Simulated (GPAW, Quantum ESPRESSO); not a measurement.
## O K-edge XANES of LiMnO2 (C2/m)

What does one-electron theory with a core hole give for the O K edge of LiMnO2 (C2/m)?

Method: X-ray absorption from dipole matrix elements to empty bands, plane-wave PAW LDA, in GPAW 26.7.0.

**1. The structure**

It takes space group C2/m (No. 12, monoclinic). The conventional cell has a = 5.441 Å, b = 2.810 Å, c = 5.358 Å, α = 90.00°, β = 116.23°, γ = 90.00°. Nearest to Mn lie 6 O at 1.92 to 2.33 Å. O has 3 Mn at 1.92 to 2.33 Å and 3 Li at 2.09 to 2.26 Å nearest. Nearest to Li lie 6 O at 2.09 to 2.26 Å. Farther neighbours and most contacts between anions are not listed.

Structure file:

```cif
data_structure
_symmetry_space_group_name_H-M 'C2/m'
_symmetry_Int_Tables_number 12
_cell_length_a 5.4407
_cell_length_b 2.8099
_cell_length_c 5.3578
_cell_angle_alpha 90.000
_cell_angle_beta 116.226
_cell_angle_gamma 90.000
_cell_volume 73.48
loop_
_atom_site_label
_atom_site_type_symbol
_atom_site_symmetry_multiplicity
_atom_site_Wyckoff_symbol
_atom_site_fract_x
_atom_site_fract_y
_atom_site_fract_z
_atom_site_occupancy
Mn1 Mn 2 a 0.00000 0.00000 0.00000 1
O1 O 4 i 0.27363 0.00000 0.76623 1
Li1 Li 2 d 0.00000 0.50000 0.50000 1
```

**2. Ground state of the crystal**

A plain self-consistent run shows whether there is a gap and which moments survive; both decide the set-up of the core-hole run.

Contents of scf.py:

```python
import numpy as np
from ase import Atoms
from ase.parallel import parprint, paropen
from gpaw import GPAW, PW, FermiDirac, Mixer, MixerDif, setup_paths
from gpaw.test import gen
setup_paths.insert(0, '.')
gen('O', name='nch1s', xcname='LDA', corehole=(1, 0, 0), write_xml=True)
from gpaw.mpi import world
world.barrier()

atoms = Atoms('MnO2Li',
    cell=[[2.72037065, -1.40493724, 0],
     [2.72037065, 1.40493724, 0],
     [-2.3676886, 0, 4.80625565]],
    scaled_positions=[[0, 0, 0],
     [0.27362754, 0.27362754, 0.76623462],
     [0.72637246, 0.72637246, 0.23376538],
     [0.5, 0.5, 0.5]],
    magmoms=[4.0, 0.0, 0.0, 0.0],
    pbc=True)
atoms.calc = calc = GPAW(legacy_gpaw=True, mode=PW(500, force_complex_dtype=True), xc='LDA', setups={1: 'nch1s'},
    kpts={'size': (10, 10, 5), 'gamma': True}, occupations=FermiDirac(0.05),
    charge=0, mixer=MixerDif(0.05, 8, 50), maxiter=150,
    convergence={'density': 0.0001, 'eigenstates': 1e-6}, txt='scf.txt')
energy = atoms.get_potential_energy() + calc.get_reference_energy()
ef = calc.get_fermi_level()
out = dict(energy=energy, fermi=ef, forces=atoms.get_forces().tolist(), magmoms=atoms.get_magnetic_moments().tolist())
parprint(f'all-electron energy {energy:.4f} eV, Fermi level {ef:.4f} eV')
ev = np.array([[calc.get_eigenvalues(k, s) for k in range(len(calc.get_ibz_k_points()))] for s in range(calc.get_number_of_spins())])
out['homo'], out['lumo'], out['counts'] = ev[ev < ef].max(), ev[ev > ef].min(), sorted(set((ev < ef).sum((0, 2)).tolist()))
out['filled'] = (ev[:, 0] < ef).sum(1).tolist()
import json
with paropen('out.json', 'w') as f:
    json.dump(out, f)
```

The run is started by

```sh
$ OMP_NUM_THREADS=1 mpirun -n 4 gpaw python scf.py
```

Numbers of over 12 decimals in the logs are rounded to 6 here.

What it wrote:

```text
Input parameters:
  convergence: {density: 0.0001,
                eigenstates: 1e-06}
  kpts: {gamma: True,
         size: (10, 10, 5)}
  maxiter: 150
  mixer: {backend: pulay,
          beta: 0.05,
          method: difference,
          nmaxold: 8,
          weight: 50}
  mode: {ecut: 500.0,
         force_complex_dtype: True,
         name: pw}
  occupations: {fixmagmom: False,
                name: fermi-dirac,
                width: 0.05}
  setups: {1: nch1s}

Initialize ...

[... PAW data sets ...]

Reference energy: -35710.896906  # eV

Spin-polarized calculation.
Initial magnetic moment: 4.000000

[... convergence settings ...]
Symmetries present (total): 2
  [... symmetry matrices ...]

500 k-points: 10 x 10 x 5 Monkhorst-Pack grid + [1/20,1/20,0.000000]
141 k-points in the irreducible part of the Brillouin zone
       k-points in crystal coordinates                weights
   0:     0.00000000    0.00000000    0.00000000          1/500
   1:     0.00000000    0.00000000    0.20000000          2/500
   2:     0.00000000    0.00000000    0.40000000          2/500
   3:     0.10000000   -0.10000000    0.00000000          2/500
   4:     0.10000000   -0.10000000    0.20000000          4/500
   5:     0.10000000   -0.10000000    0.40000000          4/500
   6:     0.10000000    0.00000000   -0.40000000          4/500
   7:     0.10000000    0.00000000   -0.20000000          4/500
   8:     0.10000000    0.00000000    0.00000000          4/500
   9:     0.10000000    0.00000000    0.20000000          4/500
          ...
 140:     0.50000000    0.50000000    0.40000000          2/500

Wave functions: Plane wave expansion
  Cutoff energy: 500.000 eV
  Number of coefficients (min, max): 914, 943
  Pulay-stress correction: 0.000000 eV/Ang^3 (de/decut=0.000000)
  Using FFTW library
  Wavefunction extrapolation:
    Improved wavefunction reuse through dual PAW basis

Occupation numbers: Fermi-Dirac:
  width: 0.0500  # eV

Eigensolver
   Davidson(niter=2)

Densities:
  Coarse grid: 16*16*28 grid
  Fine grid: 32*32*56 grid
  Total Charge: 0.000000

Density mixing:
  Method: difference
  Backend: pulay
  Linear mixing parameter: 0.05
  old densities: 8
  Width of damping distribution: 1.1
  Damping of long wavelength oscillations: 50

[... Hamiltonian set-up ...]
Number of atoms: 4
Number of atomic orbitals: 25
Number of bands in calculation: 24
Number of valence electrons: 28
Bands to converge: occupied

... initialized

Initializing position-dependent things.

Density initialized from atomic densities
Creating initial wave functions:
  24 bands from LCAO basis set

       O

           Li
                O

        Mn

Atomic positions and initial magnetic moments

Positions:
   0 Mn     0.000000    0.000000    0.000000    ( 0.0000,  0.0000,  4.0000)
   1 O     -0.325468   -0.000000    3.682719    ( 0.0000,  0.0000,  0.0000)
   2 O      3.398521    0.000000    1.123536    ( 0.0000,  0.0000,  0.0000)
   3 Li     1.536526    0.000000    2.403128    ( 0.0000,  0.0000,  0.0000)

Unit cell:
           periodic     x           y           z      points  spacing
  1. axis:    yes    2.720371   -1.404937    0.000000    16     0.1522
  2. axis:    yes    2.720371    1.404937    0.000000    16     0.1522
  3. axis:    yes   -2.367689    0.000000    4.806256    28     0.1717

  Lengths:   3.061742   3.061742   5.357802
  Angles:  113.119028 113.119028  54.628244

Effective grid spacing dv^(1/3) = 0.1724

iter:   1   -32.870232                   +4.0098
iter:   2   -32.279584   -1.23  -1.07    +4.0021
iter:   3   -31.074979   -1.28  -1.13    +3.9993
iter:   4   -31.074765   -2.96  -1.42    +3.9983
iter:   5   -31.787394   -1.49  -1.42    +3.9935
iter:   6   -30.985887   -1.79  -1.61    +3.9922
iter:   7   -30.982991   -2.40  -2.03    +3.9856
iter:   8   -30.961985   -3.15  -2.24    +3.9898
iter:   9   -30.959291   -4.43  -2.77    +4.0058
iter:  10   -30.961433c  -4.62  -2.88    +3.9729
iter:  11   -30.961907c  -4.78  -3.09    +3.9686
iter:  12   -30.961986c  -5.96  -3.32    +3.9742
iter:  13   -30.961961c  -5.27  -3.35    +3.9772
iter:  14   -30.961949c  -6.60c -4.05c   +3.9771

Converged after 14 iterations.

Dipole moment: (-0.000000, -0.000000, 0.000000) |e|*Ang

Total magnetic moment: (0.000000, 0.000000, 3.977134)
Local magnetic moments:
   0 Mn ( 0.000000,  0.000000,  3.475308)
   1 O  ( 0.000000,  0.000000,  0.101078)
   2 O  ( 0.000000,  0.000000,  0.101078)
   3 Li ( 0.000000,  0.000000,  0.002283)

Energy contributions relative to reference atoms: (reference = -35710.896906)

Kinetic:        +22.863783
Potential:      -21.796147
External:        +0.000000
XC:             -32.127975
Entropy (-ST):   -0.002659
Local:           +0.099720
SIC:             +0.000000
--------------------------
Free energy:    -30.963278
Extrapolated:   -30.961949

Spin contamination: 0.007769 electrons
Showing only first 2 kpts
                      Up                     Down
 Kpt  Band  Eigenvalues  Occupancy  Eigenvalues  Occupancy
  0    12      3.25113    1.00000      6.45345    0.00059
  0    13      3.37820    1.00000      6.74210    0.00000
  0    14      4.29842    1.00000      7.28119    0.00000
  0    15      5.75145    0.99864      7.90740    0.00000

  1    12      3.32192    1.00000      6.50941    0.00019
  1    13      3.38044    1.00000      6.74313    0.00000
  1    14      4.36339    1.00000      7.21144    0.00000
  1    15      5.80159    0.99631      7.98899    0.00000

Fermi level: 6.08149

No gap
No difference between direct/indirect transitions

Forces in eV/Ang:
  0 Mn    0.00000    0.00000    0.00000
  1 O     0.23222    0.00000    0.35837
  2 O    -0.23222    0.00000   -0.35837
  3 Li   -0.00000    0.00000   -0.00000
Scalar-relativistic atomic LDA calculation for O (Oxygen, Z=8)
Core hole in 1s state (1s occupation: 2.0)
300 radial gridpoints.
|------------------------------------------------|
|------------------------------------------------|
[... the atom generator's iteration count ...]

Energy contributions:
-------------------------
Kinetic:      +74.266897
XC:            -7.772280
Potential:   -141.018865
-------------------------
Total:        -74.524248

state      eigenvalue         ekin         rmax
-----------------------------------------------
1s^2.0 :   -18.772897    28.821965        0.130
2s^2.0 :    -0.872866     3.204810        0.874
2p^4.0 :    -0.337925     2.553337        0.813
-----------------------------------------------
(units: Bohr and Hartree)

Generating PAW setup
Kinetic energy of the core from tauc = 57.689706
Cutoffs:
rc(s)=1.300
rc(p)=1.130
rc(d)=1.170
rc(vbar)=1.300
rc(comp)=1.260
rc(nct)=1.300

Kinetic energy of the core states: 57.643930
Charge: 0.0
Core electrons: 2.0
Valence electrons: 6.0
Pseudo-core charge: 0.000776
Shape function alpha=6.299
Pseudo-electron charge 5.666261
state    eigenvalue         norm
--------------------------------
2s(2) :    -0.872866     1.079797
*s    :     0.127134
2p(4) :    -0.337925     0.876472
*p    :     0.662075
*d    :     0.000000
--------------------------------

Diagonalizing with gridspacing h=0.050

state   all-electron     PAW
-------------------------------
2s:      -0.872866    -0.873954
2p:      -0.337925    -0.341740
*d:                    0.050276
*f:                    0.077289
-------------------------------
all-electron energy -35741.8589 eV, Fermi level 6.0815 eV
```

The job ended after 18 s (4 MPI ranks of Intel Xeon 6975P-C (Granite Rapids), shared host; peak memory 0.24 GiB).

The mesh shows no gap, so the system is treated as a metal and the core electron is put at the Fermi level (neutral cell).

Site moments (μB): 3.48, 0.10, 0.10, 0.00.

**3. Reference energy of the supercell**

The photon energy needs a difference of total energies, so the cell and mesh of the coming hole run are first run without a hole.

scf.py, as its differences from that of step 2:

```diff
@@ -10,14 +10,26 @@
 
-atoms = Atoms('MnO2Li',
-    cell=[[2.72037065, -1.40493724, 0],
-     [2.72037065, 1.40493724, 0],
-     [-2.3676886, 0, 4.80625565]],
+atoms = Atoms('Mn4O8Li4',
+    cell=[[0, 5.61974898, 0],
+     [3.0730527, 0, 4.80625565],
+     [2.3676886, 2.80987449, -4.80625565]],
     scaled_positions=[[0, 0, 0],
-     [0.27362754, 0.27362754, 0.76623462],
-     [0.72637246, 0.72637246, 0.23376538],
-     [0.5, 0.5, 0.5]],
-    magmoms=[4.0, 0.0, 0.0, 0.0],
+     [0, 0.5, 0.5],
+     [0.5, 0, 0],
+     [0.5, 0.5, 0.5],
+     [0.24630354, 0.27362754, 0.50739292],
+     [0.24630354, 0.77362754, 0.00739292],
+     [0.74630354, 0.27362754, 0.50739292],
+     [0.74630354, 0.77362754, 0.00739292],
+     [0.75369646, 0.72637246, 0.49260708],
+     [0.75369646, 0.22637246, 0.99260708],
+     [0.25369646, 0.72637246, 0.49260708],
+     [0.25369646, 0.22637246, 0.99260708],
+     [0, 0.5, 0],
+     [0, 0, 0.5],
+     [0.5, 0.5, 0],
+     [0.5, 0, 0.5]],
+    magmoms=[4.0, 4.0, 4.0, 4.0, 0.0, 0.0, 0.0, 0.0, 0.0, 0.0, 0.0, 0.0, 0.0, 0.0, 0.0, 0.0],
     pbc=True)
-atoms.calc = calc = GPAW(legacy_gpaw=True, mode=PW(500, force_complex_dtype=True), xc='LDA', setups={1: 'nch1s'},
-    kpts={'size': (10, 10, 5), 'gamma': True}, occupations=FermiDirac(0.05),
+atoms.calc = calc = GPAW(legacy_gpaw=True, mode=PW(500, force_complex_dtype=True), xc='LDA', setups={4: 'nch1s'},
+    kpts={'size': (4, 4, 4), 'gamma': True}, occupations=FermiDirac(0.1),
     charge=0, mixer=MixerDif(0.05, 8, 50), maxiter=150,
```

What it wrote:

```text
Input parameters:
  convergence: {density: 0.0001,
                eigenstates: 1e-06}
  kpts: {gamma: True,
         size: (4, 4, 4)}
  maxiter: 150
  mixer: {backend: pulay,
          beta: 0.05,
          method: difference,
          nmaxold: 8,
          weight: 50}
  mode: {ecut: 500.0,
         force_complex_dtype: True,
         name: pw}
  occupations: {fixmagmom: False,
                name: fermi-dirac,
[...]
<dir> UserWarning: Initial realspace grid (30,30,32) inconsistent with symmetries.
  warnings.warn(
<dir> UserWarning: Initial realspace grid (30,30,32) inconsistent with symmetries.
  warnings.warn(
<dir> UserWarning: Using symmetrized grid: (32,30,32).

  warnings.warn('Using symmetrized grid: ({},{},{}).\n'.format(*N_c))
<dir> UserWarning: Using symmetrized grid: (32,30,32).

  warnings.warn('Using symmetrized grid: ({},{},{}).\n'.format(*N_c))
all-electron energy -142967.4205 eV, Fermi level 6.0887 eV
[key lines of the parts left out:]
Converged after 15 iterations.
Dipole moment: (-0.000005, 0.000024, -0.000005) |e|*Ang
Free energy:   -123.874642
Fermi level: 6.08868
```

The job ended after 60 s (4 MPI ranks; peak memory 0.47 GiB; 4 min of CPU time).

Reference energy: -142967.421 eV with the cores included.

(Continued in part 2 of 2.)

[Banner, clock and machine lines of the logs are left out without a mark of their own.]

[Logs are printed without paths, hosts, clocks, repeated set-up lines and the standing remarks that a program may print on its own settings, such as how far it seeks lower states.]

[Hosts, paths, dates, database ids (printed as entryN), source tags and the programs' standing remarks are cut or masked in the printed files.]

[Lists of maxima count a maximum above −3 eV only where it reaches 4 % of the highest in the window and stands out from its surroundings by 2 % of it (1.5 % where it reaches 55 %); shoulders and weaker maxima are passed over, and of the rest the first, up to two pre-edge ones and the few strongest are named.]

[This study's Quantum ESPRESSO runs used version 7.5.]
